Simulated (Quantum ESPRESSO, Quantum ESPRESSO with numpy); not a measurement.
# KCl: deformation potentials from strained cells, part 2 of 2

What does a small strain do to the gap and valleys of KCl? The cell was relaxed beforehand at this level; its volume lies 15.1 % under that of the starting entry.

Quantum ESPRESSO 7.5; DFT LDA, scalar-relativistic, plane waves, PseudoDojo stringent norm-conserving pseudopotentials.

So far. Step 6 (Ground state of the strained cell: uniform, -1 %): The run ends at a pressure of 0.98 GPa. Step 8 (Ground state of the strained cell: along z, +1 %): The run ends at a pressure of -0.24 GPa.

**10. Ground state of the strained cell: along z, -1 %**

The opposite sign, so that central differences cancel the even orders.

The cell differs from the one that the last finished run ended in (c 3.672 → 3.599 Å).

scf.in

```
&control
   calculation = 'scf'
   prefix = 'x'
   outdir = './tmp'
   pseudo_dir = './pseudo'
   tprnfor = .true.
   tstress = .true.
/
&system
   ibrav = 0
   nat = 2
   ntyp = 2
   ecutwfc = 72.0
   occupations = 'fixed'
   nbnd = 10
/
&electrons
   conv_thr = 1.0d-10
   mixing_beta = 0.7
   electron_maxstep = 100
/
ATOMIC_SPECIES
 K      39.0983  K.upf
 Cl     35.4500  Cl.upf
CELL_PARAMETERS angstrom
     3.635377841    0.000000000    0.000000000
     0.000000000    3.635377841    0.000000000
     0.000000000    0.000000000    3.599024063
ATOMIC_POSITIONS crystal
 K      0.000000000   0.000000000   0.000000000
 Cl     0.500000000   0.500000000   0.500000000
K_POINTS automatic
 4 4 4 0 0 0
```

Started as:

```sh
$ OMP_NUM_THREADS=1 mpirun -n 4 pw.x -nk 4 -in scf.in > scf.out
```

The program printed:

```text
[banner, memory and clock lines left out]
Program PWSCF v.7.5

     Message from routine setup:
     using ibrav=0 with symmetry is DISCOURAGED, use correct ibrav instead

     G-vector sticks info

     bravais-lattice index     =            0
     lattice parameter (alat)  =       6.8699  a.u.
     unit-cell volume          =     320.9818 (a.u.)^3
     number of atoms/cell      =            2
     number of atomic types    =            2
     number of electrons       =        16.00
[...]
atom    2 type  2   force =     0.00000000    0.00000000    0.00000000

     Total force =     0.000000     Total SCF correction =     0.000000

     Computing stress (Cartesian axis) and pressure

          total   stress  (Ry/bohr**3)                   (kbar)     P=        3.39
   0.00001111   0.00000000   0.00000000            1.63        0.00        0.00
   0.00000000   0.00001111   0.00000000            0.00        1.63        0.00
   0.00000000   0.00000000   0.00004686            0.00        0.00        6.89

     XML data file, charge density, pseudopotentials, collected wavefunctions
[key lines of the parts left out:]
!    total energy              =     -92.92839869 Ry
convergence has been achieved in   9 iterations
```

Wall time 3 s (4 MPI ranks of Arm Neoverse V2, shared host); peak memory 0.27 GiB.

The run ends at a pressure of 0.34 GPa.

**11. Strained cell: along z, -1 %**

bands.in

```
&control
  verbosity = 'high'
   calculation = 'bands'
   prefix = 'x'
   outdir = './tmp'
   pseudo_dir = './pseudo'
/
&system
  nbnd = 14
   ibrav = 0
   nat = 2
   ntyp = 2
   ecutwfc = 72.0
   occupations = 'fixed'
/
&electrons
  diago_full_acc = .true.
  diago_thr_init = 1.0d-9
   conv_thr = 1.0d-10
   mixing_beta = 0.7
   electron_maxstep = 100
/
ATOMIC_SPECIES
 K      39.0983  K.upf
 Cl     35.4500  Cl.upf
CELL_PARAMETERS angstrom
     3.635377841    0.000000000    0.000000000
     0.000000000    3.635377841    0.000000000
     0.000000000    0.000000000    3.599024063
ATOMIC_POSITIONS crystal
 K      0.000000000   0.000000000   0.000000000
 Cl     0.500000000   0.500000000   0.500000000
K_POINTS crystal
 4
   0.000000000  0.000000000  0.000000000 1
   0.000000000  0.500000000  0.500000000 1
   0.500000000  0.000000000  0.500000000 1
   0.500000000  0.500000000  0.000000000 1
```

Started as:

```sh
$ OMP_NUM_THREADS=1 mpirun -n 4 pw.x -nk 4 -in bands.in > bands.out
```

The program printed:

```text
[banner, memory and clock lines left out]
Program PWSCF v.7.5

     Atomic positions and unit cell read from directory:
     ./tmp/x.save/

     Message from routine setup:
     using ibrav=0 with symmetry is DISCOURAGED, use correct ibrav instead

     G-vector sticks info

     bravais-lattice index     =            0
     lattice parameter (alat)  =       6.8699  a.u.
     unit-cell volume          =     320.9818 (a.u.)^3
     number of atoms/cell      =            2
     number of atomic types    =            2
     number of electrons       =        16.00
[...]
8.6410   9.4467   9.4985  14.2380  14.3230  14.3230

          k = 0.0000 0.5000 0.5051 (  3308 PWs)   bands (ev):

   -23.9496  -8.9977  -7.9942  -7.9668  -7.4614   1.9447   1.9792   3.4502
     9.3474  10.6007  12.1949  12.2289  15.8390  15.8870

          k = 0.5000 0.0000 0.5051 (  3308 PWs)   bands (ev):

   -23.9496  -8.9977  -7.9942  -7.9668  -7.4614   1.9447   1.9792   3.4502
     9.3474  10.6007  12.1949  12.2289  15.8390  15.8870

          k = 0.5000 0.5000 0.0000 (  3324 PWs)   bands (ev):

   -23.9537  -9.0150  -7.9741  -7.9741  -7.4555   1.9635   1.9635   3.5044
     9.3293  10.6979  12.3213  12.3213  15.8306  15.8306

     XML data file, pseudopotentials, collected wavefunctions
```

It took 1.1 s on 4 MPI ranks; peak memory 0.27 GiB.

From the highest filled level of the list; bands 1 to 8 are filled. Levels at the listed points:

| k1 | k2 | k3 | band 6 (eV) | band 7 (eV) | band 8 (eV) | band 9 (eV) | band 10 (eV) | band 11 (eV) |
| --- | --- | --- | --- | --- | --- | --- | --- | --- |
| 0 | 0 | 0 | -0.2981 | -0.2981 | -0.2324 | 5.137 | 5.942 | 5.994 |
| 0 | 0.5 | 0.5 | -1.56 | -1.525 | -0.0542 | 5.843 | 7.096 | 8.69 |
| 0.5 | 0 | 0.5 | -1.56 | -1.525 | -0.0542 | 5.843 | 7.096 | 8.69 |
| 0.5 | 0.5 | 0 | -1.541 | -1.541 | 0 | 5.825 | 7.193 | 8.817 |

**12. Ground state of the strained cell: shear along [111], +1 %**

A shear along [111] gives the trigonal potential and C44.

The cell differs from the one that the last finished run ended in (c 3.599 → 3.636 Å, α 90.0 → 88.8°, β 90.0 → 88.8°, γ 90.0 → 88.8°).

Changes to scf.in since step 10:

```diff
@@ -25,5 +25,5 @@
 CELL_PARAMETERS angstrom
-     3.635377841    0.000000000    0.000000000
-     0.000000000    3.635377841    0.000000000
-     0.000000000    0.000000000    3.599024063
+     3.635377841    0.036353778    0.036353778
+     0.036353778    3.635377841    0.036353778
+     0.036353778    0.036353778    3.635377841
 ATOMIC_POSITIONS crystal
```

Started as:

```sh
$ OMP_NUM_THREADS=1 mpirun -n 4 pw.x -nk 4 -in scf.in > scf.out
```

The program printed:

```text
[banner, memory and clock lines left out]
Program PWSCF v.7.5

     Message from routine setup:
     using ibrav=0 with symmetry is DISCOURAGED, use correct ibrav instead

     G-vector sticks info

     bravais-lattice index     =            0
     lattice parameter (alat)  =       6.8706  a.u.
     unit-cell volume          =     324.1275 (a.u.)^3
     number of atoms/cell      =            2
     number of atomic types    =            2
     number of electrons       =        16.00
[...]
atom    2 type  2   force =     0.00000000   -0.00000000    0.00000000

     Total force =     0.000000     Total SCF correction =     0.000000

     Computing stress (Cartesian axis) and pressure

          total   stress  (Ry/bohr**3)                   (kbar)     P=        0.88
   0.00000597  -0.00001303  -0.00001303            0.88       -1.92       -1.92
  -0.00001303   0.00000597  -0.00001303           -1.92        0.88       -1.92
  -0.00001303  -0.00001303   0.00000597           -1.92       -1.92        0.88

     XML data file, charge density, pseudopotentials, collected wavefunctions
[key lines of the parts left out:]
!    total energy              =     -92.92834600 Ry
convergence has been achieved in   9 iterations
```

Elapsed: 2.5 s, on 4 MPI ranks; peak memory 0.27 GiB.

The run ends at a pressure of 0.09 GPa.

**13. Strained cell: shear along [111], +1 %**

Changes to bands.in since step 11:

```diff
@@ -26,5 +26,5 @@
 CELL_PARAMETERS angstrom
-     3.635377841    0.000000000    0.000000000
-     0.000000000    3.635377841    0.000000000
-     0.000000000    0.000000000    3.599024063
+     3.635377841    0.036353778    0.036353778
+     0.036353778    3.635377841    0.036353778
+     0.036353778    0.036353778    3.635377841
 ATOMIC_POSITIONS crystal
```

Started as:

```sh
$ OMP_NUM_THREADS=1 mpirun -n 4 pw.x -nk 4 -in bands.in > bands.out
```

The program printed:

```text
[banner, memory and clock lines left out]
Program PWSCF v.7.5

     Atomic positions and unit cell read from directory:
     ./tmp/x.save/

     Message from routine setup:
     using ibrav=0 with symmetry is DISCOURAGED, use correct ibrav instead

     G-vector sticks info

     bravais-lattice index     =            0
     lattice parameter (alat)  =       6.8706  a.u.
     unit-cell volume          =     324.1275 (a.u.)^3
     number of atoms/cell      =            2
     number of atomic types    =            2
     number of electrons       =        16.00
[...]
8.4928   9.3965   9.3965  14.0946  14.0946  14.3211

          k =-0.0099 0.4952 0.4952 (  3342 PWs)   bands (ev):

   -24.0562  -9.0860  -8.0774  -8.0661  -7.5695   1.8569   1.9099   3.3698
     9.2428  10.5253  12.1548  12.1607  15.5609  15.7700

          k = 0.4952-0.0099 0.4952 (  3342 PWs)   bands (ev):

   -24.0562  -9.0860  -8.0774  -8.0661  -7.5695   1.8569   1.9099   3.3698
     9.2428  10.5253  12.1548  12.1607  15.5609  15.7700

          k = 0.4952 0.4952-0.0099 (  3342 PWs)   bands (ev):

   -24.0562  -9.0860  -8.0774  -8.0661  -7.5695   1.8569   1.9099   3.3698
     9.2428  10.5253  12.1548  12.1607  15.5609  15.7700

     XML data file, pseudopotentials, collected wavefunctions
```

Wall time 1.1 s (4 MPI ranks); peak memory 0.27 GiB; 4.2 s of CPU time.

From the highest filled level of the list; bands 1 to 8 are filled. Levels at the listed points:

| k1 | k2 | k3 | band 6 (eV) | band 7 (eV) | band 8 (eV) | band 9 (eV) | band 10 (eV) | band 11 (eV) |
| --- | --- | --- | --- | --- | --- | --- | --- | --- |
| 0 | 0 | 0 | -0.2463 | -0.2463 | -0.2188 | 5.123 | 6.027 | 6.027 |
| 0 | 0.5 | 0.5 | -1.513 | -1.46 | 0 | 5.873 | 7.155 | 8.785 |
| 0.5 | 0 | 0.5 | -1.513 | -1.46 | 0 | 5.873 | 7.155 | 8.785 |
| 0.5 | 0.5 | 0 | -1.513 | -1.46 | 0 | 5.873 | 7.155 | 8.785 |

**14. Ground state of the strained cell: shear along [111], -1 %**

The opposite sign, so that central differences cancel the even orders.

The cell differs from the one that the last finished run ended in (α 88.8 → 91.1°, β 88.8 → 91.1°, γ 88.8 → 91.1°).

Changes to scf.in since step 12:

```diff
@@ -25,5 +25,5 @@
 CELL_PARAMETERS angstrom
-     3.635377841    0.036353778    0.036353778
-     0.036353778    3.635377841    0.036353778
-     0.036353778    0.036353778    3.635377841
+     3.635377841   -0.036353778   -0.036353778
+    -0.036353778    3.635377841   -0.036353778
+    -0.036353778   -0.036353778    3.635377841
 ATOMIC_POSITIONS crystal
```

Started as:

```sh
$ OMP_NUM_THREADS=1 mpirun -n 4 pw.x -nk 4 -in scf.in > scf.out
```

The program printed:

```text
[banner, memory and clock lines left out]
Program PWSCF v.7.5

     Message from routine setup:
     using ibrav=0 with symmetry is DISCOURAGED, use correct ibrav instead

     G-vector sticks info

     bravais-lattice index     =            0
     lattice parameter (alat)  =       6.8706  a.u.
     unit-cell volume          =     324.1262 (a.u.)^3
     number of atoms/cell      =            2
     number of atomic types    =            2
     number of electrons       =        16.00
[...]
atom    2 type  2   force =    -0.00000000   -0.00000000   -0.00000000

     Total force =     0.000000     Total SCF correction =     0.000000

     Computing stress (Cartesian axis) and pressure

          total   stress  (Ry/bohr**3)                   (kbar)     P=        0.93
   0.00000634   0.00001840   0.00001840            0.93        2.71        2.71
   0.00001840   0.00000634   0.00001840            2.71        0.93        2.71
   0.00001840   0.00001840   0.00000634            2.71        2.71        0.93

     XML data file, charge density, pseudopotentials, collected wavefunctions
[key lines of the parts left out:]
!    total energy              =     -92.92830914 Ry
convergence has been achieved in   9 iterations
```

It took 2.6 s on 4 MPI ranks; peak memory 0.27 GiB; 10 s of CPU time.

The run ends at a pressure of 0.09 GPa.

**15. Strained cell: shear along [111], -1 %**

Changes to bands.in since step 13:

```diff
@@ -26,5 +26,5 @@
 CELL_PARAMETERS angstrom
-     3.635377841    0.036353778    0.036353778
-     0.036353778    3.635377841    0.036353778
-     0.036353778    0.036353778    3.635377841
+     3.635377841   -0.036353778   -0.036353778
+    -0.036353778    3.635377841   -0.036353778
+    -0.036353778   -0.036353778    3.635377841
 ATOMIC_POSITIONS crystal
```

Started as:

```sh
$ OMP_NUM_THREADS=1 mpirun -n 4 pw.x -nk 4 -in bands.in > bands.out
```

The program printed:

```text
[banner, memory and clock lines left out]
Program PWSCF v.7.5

     Atomic positions and unit cell read from directory:
     ./tmp/x.save/

     Message from routine setup:
     using ibrav=0 with symmetry is DISCOURAGED, use correct ibrav instead

     G-vector sticks info

     bravais-lattice index     =            0
     lattice parameter (alat)  =       6.8706  a.u.
     unit-cell volume          =     324.1262 (a.u.)^3
     number of atoms/cell      =            2
     number of atomic types    =            2
     number of electrons       =        16.00
[...]
8.4923   9.3965   9.3965  14.0461  14.2316  14.2316

          k = 0.0101 0.5052 0.5052 (  3354 PWs)   bands (ev):

   -24.0561  -9.0861  -8.0767  -8.0667  -7.5695   1.8544   1.9127   3.3700
     9.2434  10.5238  12.1445  12.1722  15.5654  15.7647

          k = 0.5052 0.0101 0.5052 (  3354 PWs)   bands (ev):

   -24.0561  -9.0861  -8.0767  -8.0667  -7.5695   1.8544   1.9127   3.3700
     9.2434  10.5238  12.1445  12.1722  15.5654  15.7647

          k = 0.5052 0.5052 0.0101 (  3354 PWs)   bands (ev):

   -24.0561  -9.0861  -8.0767  -8.0667  -7.5695   1.8544   1.9127   3.3700
     9.2434  10.5238  12.1445  12.1722  15.5654  15.7647

     XML data file, pseudopotentials, collected wavefunctions
```

Elapsed: 1.1 s, on 4 MPI ranks; peak memory 0.27 GiB.

From the highest filled level of the list; bands 1 to 8 are filled. Levels at the listed points:

| k1 | k2 | k3 | band 6 (eV) | band 7 (eV) | band 8 (eV) | band 9 (eV) | band 10 (eV) | band 11 (eV) |
| --- | --- | --- | --- | --- | --- | --- | --- | --- |
| 0 | 0 | 0 | -0.2513 | -0.2301 | -0.2301 | 5.122 | 6.027 | 6.027 |
| 0 | 0.5 | 0.5 | -1.516 | -1.457 | 0 | 5.873 | 7.154 | 8.774 |
| 0.5 | 0 | 0.5 | -1.516 | -1.457 | 0 | 5.873 | 7.154 | 8.774 |
| 0.5 | 0.5 | 0 | -1.516 | -1.457 | 0 | 5.873 | 7.154 | 8.774 |

**16. Deformation potentials**

Levels of different cells share no zero. Differences between bands need none; single edges are taken against the potential at the nuclei and a deep semicore band.

This step: DFT LDA, scalar-relativistic, plane waves, PseudoDojo stringent norm-conserving pseudopotentials (Quantum ESPRESSO with numpy post-processing).

This step gave:

```
bulk modulus                            : 29.2 GPa
conduction volume potential             : -4.139 eV, from the deepest semicore band
valence volume potential                : 1.219 eV, from the deepest semicore band
C11                                     : 63.5 GPa
C12                                     : 12 GPa
C44                                     : 11.6 GPa
effective acoustic potentials           : 4.14 eV, electrons, as the scattering model takes them: the volume part, with a shear part where a uniaxial potential or b and d were obtained; below cubic symmetry the r.m.s. over the strain directions that were run, each counted once
volume deformation potential of the gap : -5.358 eV, dE_gap/dlnV
pressure coefficient of the gap         : 183.2 meV/GPa
```

Central differences at +-0.01; hydro per unit volume strain; trig: xy = yz = xz; mean over a degenerate set; potential at the nuclei: smooth potential under a Gaussian of 0.2 Å, mean over atoms; neither reference gives absolute potentials. Deformation, by row:

| strain | band | point | kx (Å⁻¹) | ky (Å⁻¹) | kz (Å⁻¹) | dE/d(strain), from the electrostatic potential at the nuclei (eV) | the same from the deepest semicore band (eV) | lowest branch less the mean (eV) | highest branch less the mean (eV) |
| --- | --- | --- | --- | --- | --- | --- | --- | --- | --- |
| hydro | conduction | Γ | 0 | 0 | 0 | -4.888 | -4.139 | - | - |
| hydro | valence | M | 0 | -0.864 | -0.864 | 0.47 | 1.219 | - | - |
| zz | conduction | Γ | 0 | 0 | 0 | -4.873 | -4.123 | - | - |
| zz | valence | M | 0 | -0.864 | -0.864 | 2.237 | 2.986 | - | - |
| zz | valence | M | -0.864 | -0.864 | 0 | -3.067 | -2.318 | - | - |
| trig | conduction | Γ | 0 | 0 | 0 | 0.034 | 0.033 | - | - |
| trig | valence | M | 0 | -0.864 | -0.864 | -0.001 | -0.002 | - | - |

One per cent more volume, by uniform scaling, moves the gap of 5.13 eV by -54 meV.

**17. Summary of results**

| Property | Result |
| --- | --- |
| bulk modulus | 29.2 GPa |
| conduction volume potential | -4.139 eV, from the deepest semicore band |
| valence volume potential | 1.219 eV, from the deepest semicore band |
| C11 | 63.5 GPa |
| C12 | 12 GPa |
| C44 | 11.6 GPa |
| effective acoustic potentials | 4.14 eV, electrons, as the scattering model takes them: the volume part, with a shear part where a uniaxial potential or b and d were obtained; below cubic symmetry the r.m.s. over the strain directions that were run, each counted once |
| volume deformation potential of the gap | -5.358 eV, dE_gap/dlnV |
| pressure coefficient of the gap | 183.2 meV/GPa |

What this shows: The gap changes by -5.36 eV per unit of uniform volume strain, and by 183 meV per GPa of hydrostatic pressure. Uniform shrinking of the cell opens the gap. Differences between bands need no reference. Shifts of a single edge depend on the reference, and neither one used here is absolute.

[Launcher and loader lines and one remark on files are left out of these logs.]

[Logs are printed without paths, hosts, clocks, repeated set-up lines and the standing remarks that a program may print on its own settings, such as how far it seeks lower states.]

[Hosts, paths, dates, database ids (printed as entryN), source tags and the programs' standing remarks are cut or masked in the printed files.]
